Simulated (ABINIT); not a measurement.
CsGeCl3 (R3m), treated twice.

It takes space group R3m (No. 160, trigonal). The conventional cell has a = 7.694 Å, b = 7.694 Å, c = 9.535 Å, α = 90.00°, β = 90.00°, γ = 120.00°. Nearest to Cs lie 12 Cl at 3.86 to 3.90 Å. Nearest to Ge lie 3 Cl at 2.37 Å. Cl has 2 Ge at 2.37 to 3.10 Å and 4 Cs at 3.86 to 3.90 Å nearest. Farther neighbours and most contacts between anions are not listed.

```
Cs Ge Cl
1.0
     3.84682    2.22096    3.17830
    -3.84682    2.22096    3.17830
     0.00000   -4.44192    3.17830
Cs Ge Cl
1 1 3
Cartesian
  0.0000 0.0000 9.5197
  0.0000 0.0000 4.9156
  0.0000 -2.0074 6.1725
  -1.7385 1.0037 6.1725
  1.7385 1.0037 6.1725
```

The cell and positions are those that the Materials Project relaxed with its own functionals (PBE, PBE+U or r2SCAN), kept fixed. Spin-orbit coupling is left out unless a run names it.

The first (ABINIT, G0W0 on LDA, norm-conserving files, 2×2×2 mesh, 176 bands, screening to 130.6 eV, Godby-Needs plasmon pole) moved the gap on the mesh from 1.98 eV to 3.62 eV.

**Question.** What gap does the second give (ABINIT, evGW0 on LDA, norm-conserving files, 2×2×2 mesh, 176 bands, screening to 130.6 eV, Godby-Needs plasmon pole, carried to self-consistency)?

3.84 eV, that is +0.22 eV from the first. Updating the levels in G widens the gap a little.

The 2×2×2 mesh is coarse for this cell, which bears on the long-range parts of exchange and screening.

The many-body steps are scalar-relativistic: spin-orbit coupling is not in them.

Measured cost of this study's runs, whether or not they are used above (ABINIT, LDA, CsGeCl3, 5 atoms, cutoff 56 Ha), all on 8 MPI ranks of Arm Neoverse V2, shared host:

| run | k-mesh | bands | screening cutoff | frequencies | runs | wall time |
| --- | --- | --- | --- | --- | --- | --- |
| SCF | 4×4×4 | – | – | – | 1 | 90 s |
| states at fixed density | 2×2×2 | 192 | – | – | 1 | 2.7 min |
| screening | 2×2×2 | 176 | 4.8 Ha | plasmon pole | 1 | 53 s |
| G0W0 self-energy | 2×2×2 | 176 | 4.8 Ha | plasmon pole | 1 | 15 s |
| evGW0 self-energy, one cycle | 2×2×2 | 176 | 4.8 Ha | plasmon pole | 4 | 2.1 min each |

Each time is that of one step. Some steps read the files of earlier runs, which need not all be listed here.

[Paths, hosts, dates, memory and timing lines, banners, echoed tables and standing remarks are left out of the program output.]

[Logs are printed without paths, hosts, clocks, repeated set-up lines and the standing remarks that a program may print on its own settings, such as how far it seeks lower states.]

[Runs of the session that timed out or met a known fault of the program may be left out.]

[Hosts, paths, dates, database ids (printed as entryN), source tags and the programs' standing remarks are cut or masked in the printed files.]

[G0W0 gaps are taken among the corrected bands and points alone; a level outside them can change the order at an edge.]

[Where the unnamed code stands beside ABINIT at settings called matched, ABINIT's density can come from a denser mesh and the files from another edition; pairs whose starting gaps differed by over 0.03 eV were left out, so agreement reads better than it is.]
